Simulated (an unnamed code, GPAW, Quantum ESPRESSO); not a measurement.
# Angle-resolved view of monolayer H-WS2, part 2 of 9

How far below the vacuum do the levels of monolayer H-WS2 lie, and where along the normal do they sit?

What experiments report for this system:
- Spin–orbit splitting, valence band splitting at K: 0.42 eV (k-resolved PEEM (microARPES), EDC fits; transferred single layer on hBN flake, annealed in UHV). “Imaging microscopic electronic contrasts at the interface of single-layer WS2 with oxide and boron nitride substrates”, 2019, arxiv:1903.10400.
- Band energy, valence band maximum at K above the local valence band maximum at Gamma: 0.2 eV (k-resolved PEEM (microARPES), EDC fits; transferred single layer; same offset found on SiO2, TiO2 and hBN; one value quoted for all three substrates (hBN, SiO2, TiO2); bands strongly broadened on the oxides). “Imaging microscopic electronic contrasts at the interface of single-layer WS2 with oxide and boron nitride substrates”, 2019, arxiv:1903.10400.
- Band energy, valence band top at K above that at Gamma, twist angle 16 deg: 0.25 eV (nano-ARPES; CVD monolayer flake 3 transferred onto epitaxial graphene; 70 K; Strained flake on graphene; this energy difference is strain sensitive and was used to determine the strain from DFT). “Strain and Spin-Orbit Coupling Engineering in Twisted WS2/Graphene Heterobilayer”, 2021, pmc:8625993.

unnamed code, Quantum ESPRESSO 7.5 and GPAW 26.7.0; DFT, PBEsol, plane-wave PAW, default files, scalar-relativistic (the session's first sound run).

So far, gap on the k-mesh (eV): step 3 (relaxation) 1.71.

## Step 4: Layer-resolved bands, DOS and potential (continued)

A(k,E), total over k along the path and E. Zero: valence-band maximum.

Ten even steps from '_' (0.0 eV⁻¹) to '@' (5.9 eV⁻¹), each cell a mean:
```
__________..::..____________________..::::::....----..______
::::__________..::______________..::..__..::::::::::::::::::
::::====::..______::..........::..__..::..__..::::::::--::::
______..--======--==%%@@@@@@%%++==--....--====--::::________
____::::::....--====..______..----======::..______..::..____
::::______......________________________________________::::
____________________________________________________________
____________________________________________________________
______________________......________________________________
::::..__________..::::......::::::__________________..::::::
______::::::::::..________________::::______::::::::..______
________..::::::::::::::....::::::::..::====----..__________
____..::..__________::==**==--..__..==++==::::::----....____
::::______..::::----::::..::::--++--..____________::::..::::
______..::..__..::======++======....::::____________....____
::::====::::::--::..::______::::::..____::::::::::::::==--::
::----::....::..::..__________..::..::________________..::::
::::....::==::::..________________::::====::::::::::::::::::
______..::______________________________..::::::::..________
--====--::::::::..______________..::::..__________..::--==--
....__..__________::::......::::..______::::______..::::....
______________________......________________::::::..________
```
Columns: k along the path (Å⁻¹) from 0 to 3.11; rows upwards: E (eV) from -6.85 to 4.71.

A(k,E), top over k along the path and E. Zero: valence-band maximum.

Ten even steps from '_' (0.01 eV⁻¹) to '@' (1.61 eV⁻¹), each cell a mean:
```
____________::..____________________..::::::....::::..______
....__________..::______________..::..__..::::::....::......
::::--::..________::..........::..__....____________..::::::
__________::--::::==%%@@@@@@%%++--::..__......______________
______........::==--..______..--------::..__________________
__________......____________________________________________
____________________________________________________________
____________________________________________________________
______________________......________________________________
__..____________..................____________________....__
______........::..________________....______........________
________..----------::......::----::....--------..__________
____::--::__________::--++--::..__..==++==--::::====::..____
::::..____..::::::::::::..::::::--::__________....::::::::::
..____..::..__..::--::::::::::--....::..____________::..__..
----++++--::::::::....______....::..____..::::::::::--++==--
::----::....::......____________....::________________..::::
::::....::==::..__________________..::++==::::::::::::..::::
______..::______________________________..------::..________
--====--::::..::..______________..::::..__________..::--==--
....______________::::........::..______::..______..::::....
______________________......________________::::::..________
```
Columns: k along the path (Å⁻¹) from 0 to 3.11; rows upwards: E (eV) from -6.85 to 4.71.

A(k,E), middle over k along the path and E. Zero: valence-band maximum.

Ten even steps from '0' (0.01 eV⁻¹) to '9' (1.73 eV⁻¹), each cell a mean:
```
000001210000000000122221332000
551000012000000012101222223455
337731000211111210221035566433
000367764589999654225897751000
014432245420001346775311125400
541002210000000000000000000155
000000000000000000000000000000
000000000000000000000000000000
100000000001110000000000000001
454000002221112220000000013454
001444431000000003200123332000
000001100011111000145421000000
000000000023432101332111110000
110001234421112364100000000011
000010012458886411210000000000
012211121241114311001222111210
332210102200000131100000000023
110124331000000002233233332221
000010100000000000000110000000
122222232000000023320000001111
100000001332123310012100001101
000000000001210000000011100000
```
Columns: k along the path (Å⁻¹) from 0 to 3.11; rows upwards: E (eV) from -6.85 to 4.71.

Peaks of A(k,E) at the labelled points: for each region the eleven nearest the zero at most, each over 6 % of that point's highest, and the highest may be left out; weight and spread sum the levels within three half widths or 0.3 eV, so near peaks share levels. Peaks of the spectral function, the first 40 of 78 rows:

| point | weight on | E (eV) | A (1/eV) | weight near the peak | rms spread of levels (eV) |
| --- | --- | --- | --- | --- | --- |
| K | total | -5.87 | 4.138 | 1 | 0 |
| K | total | -5.43 | 4.146 | 1 | 0 |
| K | total | -4.57 | 4.107 | 1 | 0 |
| K | total | -3.93 | 4.126 | 1 | 0 |
| K | total | -3.27 | 4.074 | 1 | 0 |
| K | total | -2.33 | 4.035 | 1 | 0 |
| K | total | -0.05 | 3.999 | 1 | 0 |
| K | total | 1.71 | 4.008 | 1 | 0 |
| K | total | 3.37 | 4.051 | 1 | 0 |
| K | total | 4.07 | 4.028 | 1 | 0 |
| K | top | -5.87 | 1.016 | 0.243 | 0 |
| K | top | -5.43 | 1.283 | 0.312 | 0 |
| K | top | -4.57 | 1.125 | 0.274 | 0 |
| K | top | -3.93 | 1.101 | 0.265 | 0 |
| K | top | -3.27 | 1.584 | 0.392 | 0 |
| K | top | -2.33 | 1.199 | 0.297 | 0 |
| K | top | -0.05 | 0.436 | 0.108 | 0 |
| K | top | 1.71 | 0.17 | 0.041 | 0 |
| K | top | 3.37 | 1.057 | 0.263 | 0 |
| K | top | 4.07 | 0.515 | 0.126 | 0 |
| K | middle | -5.87 | 0.73 | 0.179 | 0 |
| K | middle | -5.43 | 0.338 | 0.076 | 0 |
| K | middle | -4.57 | 0.849 | 0.206 | 0 |
| K | middle | -3.93 | 1.36 | 0.337 | 0 |
| K | middle | -3.27 | 0.191 | 0.04 | 0 |
| K | middle | -2.33 | 0.722 | 0.179 | 0 |
| K | middle | -0.05 | 2.634 | 0.661 | 0 |
| K | middle | 1.71 | 2.524 | 0.631 | 0 |
| K | middle | 3.37 | 1.3 | 0.317 | 0 |
| K | middle | 4.07 | 2.432 | 0.609 | 0 |
| Γ | total | -6.41 | 3.984 | 1 | 0 |
| Γ | total | -2.99 | 8.021 | 2 | 0 |
| Γ | total | -2.07 | 4.435 | 1 | 0 |
| Γ | total | -1.71 | 8.131 | 2 | 0 |
| Γ | total | -0.01 | 3.998 | 1 | 0 |
| Γ | total | 2.87 | 8.843 | 4 | 0.113 |
| Γ | total | 3.09 | 8.853 | 4 | 0.113 |
| Γ | top | -6.41 | 0.922 | 0.232 | 0 |
| Γ | top | -2.99 | 0.994 | 0.246 | 0 |
| Γ | top | -2.07 | 1.346 | 0.317 | 0 |

The DOS has structure finer than the step of the table below, so its rows give means over 1 eV, whole bins alone (the curve runs from -16.6 to 6.23 eV). Peaks (eV: height): total -12.5: 4.42, -4.4: 4.93, -3.5: 4.93, 2.7: 5.65; S 3p -4.4: 2.81, -3.5: 3.24, -2.0: 3.37, -1.4: 2.12; W 5d -3.5: 1.54, -1.0: 1.75, 2.7: 3.46, 3.2: 2.46; S 3s -12.5: 3.51, -4.4: 0.430; W 6s -14.1: 0.235, -13.6: 0.222, 5.4: 0.376, 5.7: 0.314.

* holds the states left over by the projection beside any projected weight of its own. DOS against E, zero at the valence-band maximum; means over each step; values in states/eV/cell:

| E (eV) | total | S 3p | W 5d | S 3s | W 6s | W 6p* |
| --- | --- | --- | --- | --- | --- | --- |
| -16 | 0 | 0 | 0 | 0 | 0 | 0 |
| -15 | 0.147 | 0.00486 | 5.3e-4 | 0.0840 | 0.0574 | 3.3e-4 |
| -14 | 0.562 | 0.0296 | 0.0132 | 0.358 | 0.156 | 0.00447 |
| -13 | 2.19 | 0.0759 | 0.222 | 1.77 | 0.0999 | 0.0228 |
| -12 | 1.10 | 0.0153 | 0.208 | 0.865 | 0.00295 | 0.00456 |
| -11 | 0 | 0 | 0 | 0 | 0 | 0 |
| -10 | 0 | 0 | 0 | 0 | 0 | 0 |
| -9 | 0 | 0 | 0 | 0 | 0 | 0 |
| -8 | 0 | 0 | 0 | 0 | 0 | 0 |
| -7 | 0.0810 | 0.0514 | 0.0146 | 0.00411 | 0.00933 | 0.00154 |
| -6 | 1.99 | 1.16 | 0.585 | 0.0743 | 0.137 | 0.0358 |
| -5 | 1.71 | 1.07 | 0.458 | 0.0957 | 0.0496 | 0.0323 |
| -4 | 2.60 | 1.60 | 0.745 | 0.149 | 0.0592 | 0.0525 |
| -3 | 2.25 | 1.38 | 0.791 | 0.0226 | 0.00840 | 0.0483 |
| -2 | 2.71 | 2.00 | 0.572 | 0.0740 | 0.00730 | 0.0549 |
| -1 | 2.12 | 1.01 | 1.00 | 0.0296 | 0.0211 | 0.0613 |
| 0 | 0.524 | 0.142 | 0.357 | 0.00847 | 0.00328 | 0.0137 |
| 1 | 5.8e-4 | 3.8e-5 | 4.7e-4 | 0 | 5.7e-5 | 1.9e-5 |
| 2 | 1.32 | 0.436 | 0.783 | 0.0104 | 0.0262 | 0.0650 |
| 3 | 3.70 | 1.10 | 2.28 | 0.0819 | 0.0561 | 0.185 |
| 4 | 1.69 | 0.633 | 0.834 | 0.0649 | 0.00468 | 0.155 |
| 5 | 1.55 | 0.542 | 0.604 | 0.0854 | 0.110 | 0.207 |

Sums over each group's atoms; a table of it gives point samples, which can step over narrow peaks. The DOS of the group by E, zero at the valence-band maximum; values in states/eV:

| E (eV) | layer 2: W 5d | layer 1: S 3p | layer 3: S 3p | layer 1: S 3s | layer 3: S 3s | layer 2: W 6s |
| --- | --- | --- | --- | --- | --- | --- |
| -16 | 0 | 0 | 0 | 0 | 0 | 0 |
| -15 | 5.5e-5 | 6.9e-4 | 6.9e-4 | 0.0139 | 0.0139 | 0.0204 |
| -14 | 0.0112 | 0.0149 | 0.0149 | 0.176 | 0.176 | 0.162 |
| -13 | 0.144 | 0.0376 | 0.0376 | 0.858 | 0.858 | 0.110 |
| -12 | 0.0381 | 6.1e-4 | 6.1e-4 | 0.0709 | 0.0709 | 1.2e-5 |
| -11 | 0 | 0 | 0 | 0 | 0 | 0 |
| -10 | 0 | 0 | 0 | 0 | 0 | 0 |
| -9 | 0 | 0 | 0 | 0 | 0 | 0 |
| -8 | 0 | 0 | 0 | 0 | 0 | 0 |
| -7 | 3.1e-5 | 6.2e-5 | 6.2e-5 | 4.9e-6 | 4.9e-6 | 2.3e-5 |
| -6 | 0.529 | 0.561 | 0.561 | 0.0416 | 0.0416 | 0.153 |
| -5 | 0.229 | 0.348 | 0.348 | 0.0189 | 0.0189 | 0.00156 |
| -4 | 0.362 | 0.341 | 0.341 | 0.0293 | 0.0293 | 0.0244 |
| -3 | 0.670 | 0.540 | 0.540 | 0.00922 | 0.00922 | 0.0115 |
| -2 | 0.705 | 1.46 | 1.46 | 0.0638 | 0.0638 | 0.0166 |
| -1 | 1.37 | 0.362 | 0.362 | 0.0185 | 0.0185 | 0.0310 |
| 0 | 0.271 | 0.0592 | 0.0592 | 0.00379 | 0.00379 | 9.4e-4 |
| 1 | 0 | 0 | 0 | 0 | 0 | 0 |
| 2 | 0.667 | 0.154 | 0.154 | 0.00326 | 0.00326 | 0.0351 |
| 3 | 2.14 | 0.507 | 0.507 | 0.0405 | 0.0405 | 0.0697 |
| 4 | 0.847 | 0.335 | 0.335 | 0.0396 | 0.0396 | 0.00360 |
| 5 | 0.490 | 0.205 | 0.205 | 0.0415 | 0.0415 | 0.0733 |
| 6 | 0.0147 | 0.0193 | 0.0193 | 0.0139 | 0.0139 | 0.107 |

This run's widths, added to any smearing of the DOS itself: Gaussian 0.1 eV, Lorentzian 0.05 eV. The intensity by binding energy, zero at the valence-band maximum; values in % of the maximum within 13 eV:

| binding energy (eV) | 21.2 eV | 60 eV | 1486.7 eV | 5414.7 eV | 9251.7 eV |
| --- | --- | --- | --- | --- | --- |
| -1 | 0.310 | 0.324 | 0.197 | 0.173 | 0.143 |
| 0 | 13.4 | 14.3 | 9.18 | 8.52 | 6.93 |
| 1 | 64.7 | 68.7 | 44.0 | 40.9 | 33.5 |
| 2 | 76.5 | 73.6 | 37.5 | 26.9 | 22.1 |
| 3 | 39.0 | 38.9 | 22.2 | 18.5 | 14.9 |
| 4 | 26.5 | 27.2 | 15.9 | 13.4 | 11.3 |
| 5 | 19.1 | 19.0 | 10.3 | 7.90 | 6.56 |
| 6 | 39.5 | 40.4 | 23.8 | 20.9 | 19.0 |
| 7 | 0.588 | 0.618 | 0.368 | 0.320 | 0.291 |
| 8 | 0.183 | 0.216 | 0.139 | 0.123 | 0.112 |
| 9 | 0.101 | 0.152 | 0.110 | 0.102 | 0.0967 |
| 10 | 0.0661 | 0.162 | 0.136 | 0.132 | 0.129 |
| 11 | 0.0473 | 0.302 | 0.288 | 0.286 | 0.288 |
| 12 | - | 4.76 | 4.72 | 4.72 | 4.71 |
| 13 | - | 45.6 | 49.1 | 50.1 | 52.3 |
| 14 | - | 9.74 | 11.4 | 12.9 | 14.8 |
| 15 | - | 0.742 | 0.896 | 1.05 | 1.24 |
| 16 | - | 0.0981 | 0.0987 | 0.103 | 0.110 |

Maxima picked by a test of local sharpness, so broad peaks and shoulders can be missing; peaks within 0.45 eV of a curve's cut are left out. Valence peaks, by row, the first 40 of 55 rows:

| photon energy (eV) | binding energy (eV) | height (% of the maximum within 13 eV) | main shell | its share (%) |
| --- | --- | --- | --- | --- |
| 21.2 | 5.696 | 66.18 | W 5d | 56.86 |
| 21.2 | 4.396 | 87.55 | W 5d | 52.55 |
| 21.2 | 3.496 | 100 | W 5d | 51.94 |
| 21.2 | 2.846 | 56.58 | W 5d | 56.4 |
| 21.2 | 2.046 | 79.19 | S 3p | 62.03 |
| 21.2 | 1.596 | 38.33 | S 3p | 77.49 |
| 21.2 | 1.296 | 44.02 | S 3p | 66.43 |
| 21.2 | 0.8964 | 73.94 | W 5d | 82.83 |
| 21.2 | 0.3464 | 37.95 | W 5d | 85.34 |
| 60 | 14.45 | 7.737 | S 3s | 90.41 |
| 60 | 14.05 | 10.64 | S 3s | 87.69 |
| 60 | 13.55 | 15.54 | S 3s | 84.43 |
| 60 | 12.45 | 100 | S 3s | 69.25 |
| 60 | 5.646 | 66.85 | W 5d | 62.95 |
| 60 | 4.396 | 93.49 | W 5d | 54.27 |
| 60 | 3.496 | 98.63 | W 5d | 58.08 |
| 60 | 2.846 | 56.22 | W 5d | 62.6 |
| 60 | 2.046 | 76.59 | S 3p | 53.32 |
| 60 | 1.596 | 35.16 | S 3p | 70.22 |
| 60 | 1.296 | 40.93 | S 3p | 59.4 |
| 60 | 0.8964 | 78.92 | W 5d | 85.57 |
| 60 | 0.3464 | 40.7 | W 5d | 87.76 |
| 1487 | 14.45 | 9.425 | S 3s | 84.98 |
| 1487 | 14.05 | 12.45 | S 3s | 85.79 |
| 1487 | 13.55 | 17.4 | S 3s | 86.39 |
| 1487 | 12.45 | 100 | S 3s | 79.3 |
| 1487 | 5.646 | 39.1 | W 5d | 73.17 |
| 1487 | 4.396 | 56.59 | W 5d | 60.96 |
| 1487 | 3.496 | 54.13 | W 5d | 71.95 |
| 1487 | 2.846 | 31.68 | W 5d | 75.53 |
| 1487 | 2.046 | 39.45 | W 5d | 56.54 |
| 1487 | 0.8964 | 50.76 | W 5d | 90.46 |
| 1487 | 0.3464 | 26.39 | W 5d | 92.03 |
| 5415 | 14.45 | 11.1 | S 3s | 72.68 |
| 5415 | 14.05 | 14.14 | S 3s | 76.06 |
| 5415 | 13.55 | 18.91 | S 3s | 80.04 |
| 5415 | 12.45 | 100 | S 3s | 79.83 |
| 5415 | 5.646 | 33.78 | W 5d | 82.48 |
| 5415 | 4.396 | 48.76 | W 5d | 68.9 |
| 5415 | 3.496 | 43.18 | W 5d | 87.84 |

From the valence-band maximum. Table of planar mean, electrostatic potential by z:

| z (Å) | planar mean, electrostatic potential (eV) |
| --- | --- |
| 0.0 | 5.75 |
| 0.5 | 5.75 |
| 1.0 | 5.75 |
| 1.5 | 5.75 |
| 2.0 | 5.75 |
| 2.5 | 5.75 |
| 3.0 | 5.75 |
| 3.5 | 5.75 |
| 4.0 | 5.75 |
| 4.5 | 5.75 |
| 5.0 | 5.73 |
| 5.5 | 5.66 |
| 6.0 | 5.31 |
| 6.5 | 3.61 |
| 7.0 | -3.45 |
| 7.5 | -7.84 |
| 8.0 | -7.30 |
| 8.5 | -10.7 |
| 9.0 | -17.4 |
| 9.5 | -12.8 |
| 10.0 | -6.86 |
| 10.5 | -8.03 |
| 11.0 | -5.28 |
| 11.5 | 2.56 |
| 12.0 | 5.11 |
| 12.5 | 5.62 |
| 13.0 | 5.72 |
| 13.5 | 5.75 |
| 14.0 | 5.75 |
| 14.5 | 5.75 |
| 15.0 | 5.75 |
| 15.5 | 5.75 |
| 16.0 | 5.75 |
| 16.5 | 5.75 |
| 17.0 | 5.75 |
| 17.5 | 5.75 |

Shapes are the site's partial DOS without matrix elements, which overweights lines from ligand s bands. Intensity against emission energy less the core level's binding energy, zero at the valence-band maximum; read off at these points; values in % of the unpolarised maximum:

| emission energy less the core level's binding energy (eV) | S K-beta | S K-beta, E along x | S K-beta, E along y | S K-beta, E along z | S L2,3 | W L-beta5 |
| --- | --- | --- | --- | --- | --- | --- |
| -16.50 | 0.372 | 0.351 | 0.351 | 0.414 | 0.109 | 8.93 |
| -16.00 | 0.439 | 0.404 | 0.404 | 0.507 | 0.170 | 10.2 |
| -15.50 | 0.573 | 0.497 | 0.497 | 0.724 | 0.628 | 11.6 |
| -15.00 | 0.897 | 0.711 | 0.711 | 1.27 | 4.05 | 13.4 |
| -14.50 | 1.47 | 1.15 | 1.15 | 2.10 | 10.8 | 15.5 |
| -14.00 | 2.13 | 1.76 | 1.76 | 2.88 | 16.5 | 17.8 |
| -13.50 | 2.93 | 2.50 | 2.50 | 3.79 | 31.3 | 20.0 |
| -13.00 | 3.81 | 3.28 | 3.28 | 4.86 | 76.3 | 22.0 |
| -12.50 | 3.53 | 3.03 | 3.03 | 4.54 | 95.5 | 23.3 |
| -12.00 | 2.12 | 1.86 | 1.86 | 2.65 | 36.6 | 23.9 |
| -11.50 | 1.33 | 1.25 | 1.25 | 1.50 | 3.95 | 24.0 |
| -11.00 | 1.19 | 1.17 | 1.17 | 1.24 | 0.550 | 24.0 |
| -10.50 | 1.27 | 1.28 | 1.28 | 1.27 | 0.271 | 24.4 |
| -10.00 | 1.46 | 1.48 | 1.48 | 1.41 | 0.174 | 25.4 |
| -9.50 | 1.74 | 1.79 | 1.79 | 1.65 | 0.124 | 27.2 |
| -9.00 | 2.17 | 2.26 | 2.26 | 2.00 | 0.0959 | 30.0 |
| -8.50 | 2.85 | 3.00 | 3.00 | 2.55 | 0.0795 | 33.8 |
| -8.00 | 4.04 | 4.33 | 4.33 | 3.46 | 0.0720 | 38.9 |
| -7.50 | 6.69 | 7.38 | 7.38 | 5.30 | 0.0877 | 45.2 |
| -7.00 | 14.4 | 16.5 | 16.5 | 10.3 | 0.398 | 52.7 |
| -6.50 | 32.8 | 37.5 | 37.5 | 23.5 | 1.83 | 61.1 |
| -6.00 | 55.5 | 62.2 | 62.2 | 42.0 | 3.13 | 69.7 |
| -5.50 | 65.3 | 72.5 | 72.5 | 51.0 | 2.89 | 77.9 |
| -5.00 | 69.1 | 70.8 | 70.8 | 65.7 | 4.43 | 85.2 |
| -4.50 | 80.4 | 71.8 | 71.8 | 97.6 | 8.73 | 91.2 |
| -4.37 | 82.2 | 73.0 | 73.0 | 101 | 8.77 | 92.6 |
| -4.00 | 84.5 | 81.3 | 81.3 | 91.0 | 5.78 | 95.8 |
| -3.50 | 88.7 | 97.6 | 97.6 | 71.0 | 2.56 | 98.7 |
| -3.37 | 88.3 | 98.7 | 98.7 | 67.6 | 2.11 | 99.2 |
| -3.00 | 83.4 | 92.9 | 92.9 | 64.5 | 1.28 | 100.0 |
| -2.50 | 87.1 | 85.9 | 85.9 | 89.5 | 1.83 | 99.5 |
| -2.00 | 99.6 | 82.9 | 82.9 | 133 | 3.34 | 97.3 |
| -1.77 | 98.0 | 77.6 | 77.6 | 139 | 3.08 | 95.8 |
| -1.50 | 87.8 | 67.5 | 67.5 | 128 | 2.24 | 93.6 |
| -1.00 | 58.8 | 45.8 | 45.8 | 84.9 | 1.45 | 88.0 |
| -0.50 | 33.7 | 27.3 | 27.3 | 46.7 | 1.05 | 80.4 |
| 0.00 | 17.3 | 13.7 | 13.7 | 24.5 | 0.444 | 71.3 |
| 0.50 | 8.37 | 6.66 | 6.66 | 11.8 | 0.0907 | 61.5 |
| 1.00 | 4.70 | 3.92 | 3.92 | 6.24 | 0.0227 | 52.0 |

Cost of the run (unnamed code, SCF, states at listed k-points, fields at the nuclei and DOS, PBEsol, WS2, 3 atoms, k-mesh 12×12×1, cutoff 420 eV): 3.6 s of wall time on 4 threads of Intel Xeon 6975P-C (Granite Rapids), shared host.

(Continued in part 3 of 9.)

[Logs are printed without paths, hosts, clocks, repeated set-up lines and the standing remarks that a program may print on its own settings, such as how far it seeks lower states.]

[Hosts, paths, dates, database ids (printed as entryN), source tags and the programs' standing remarks are cut or masked in the printed files.]

[Maps of the electrostatic potential energy from the unnamed code leave out the sawtooth potential of an applied field or a dipole correction, so their vacuum need not be flat; work functions include it.]
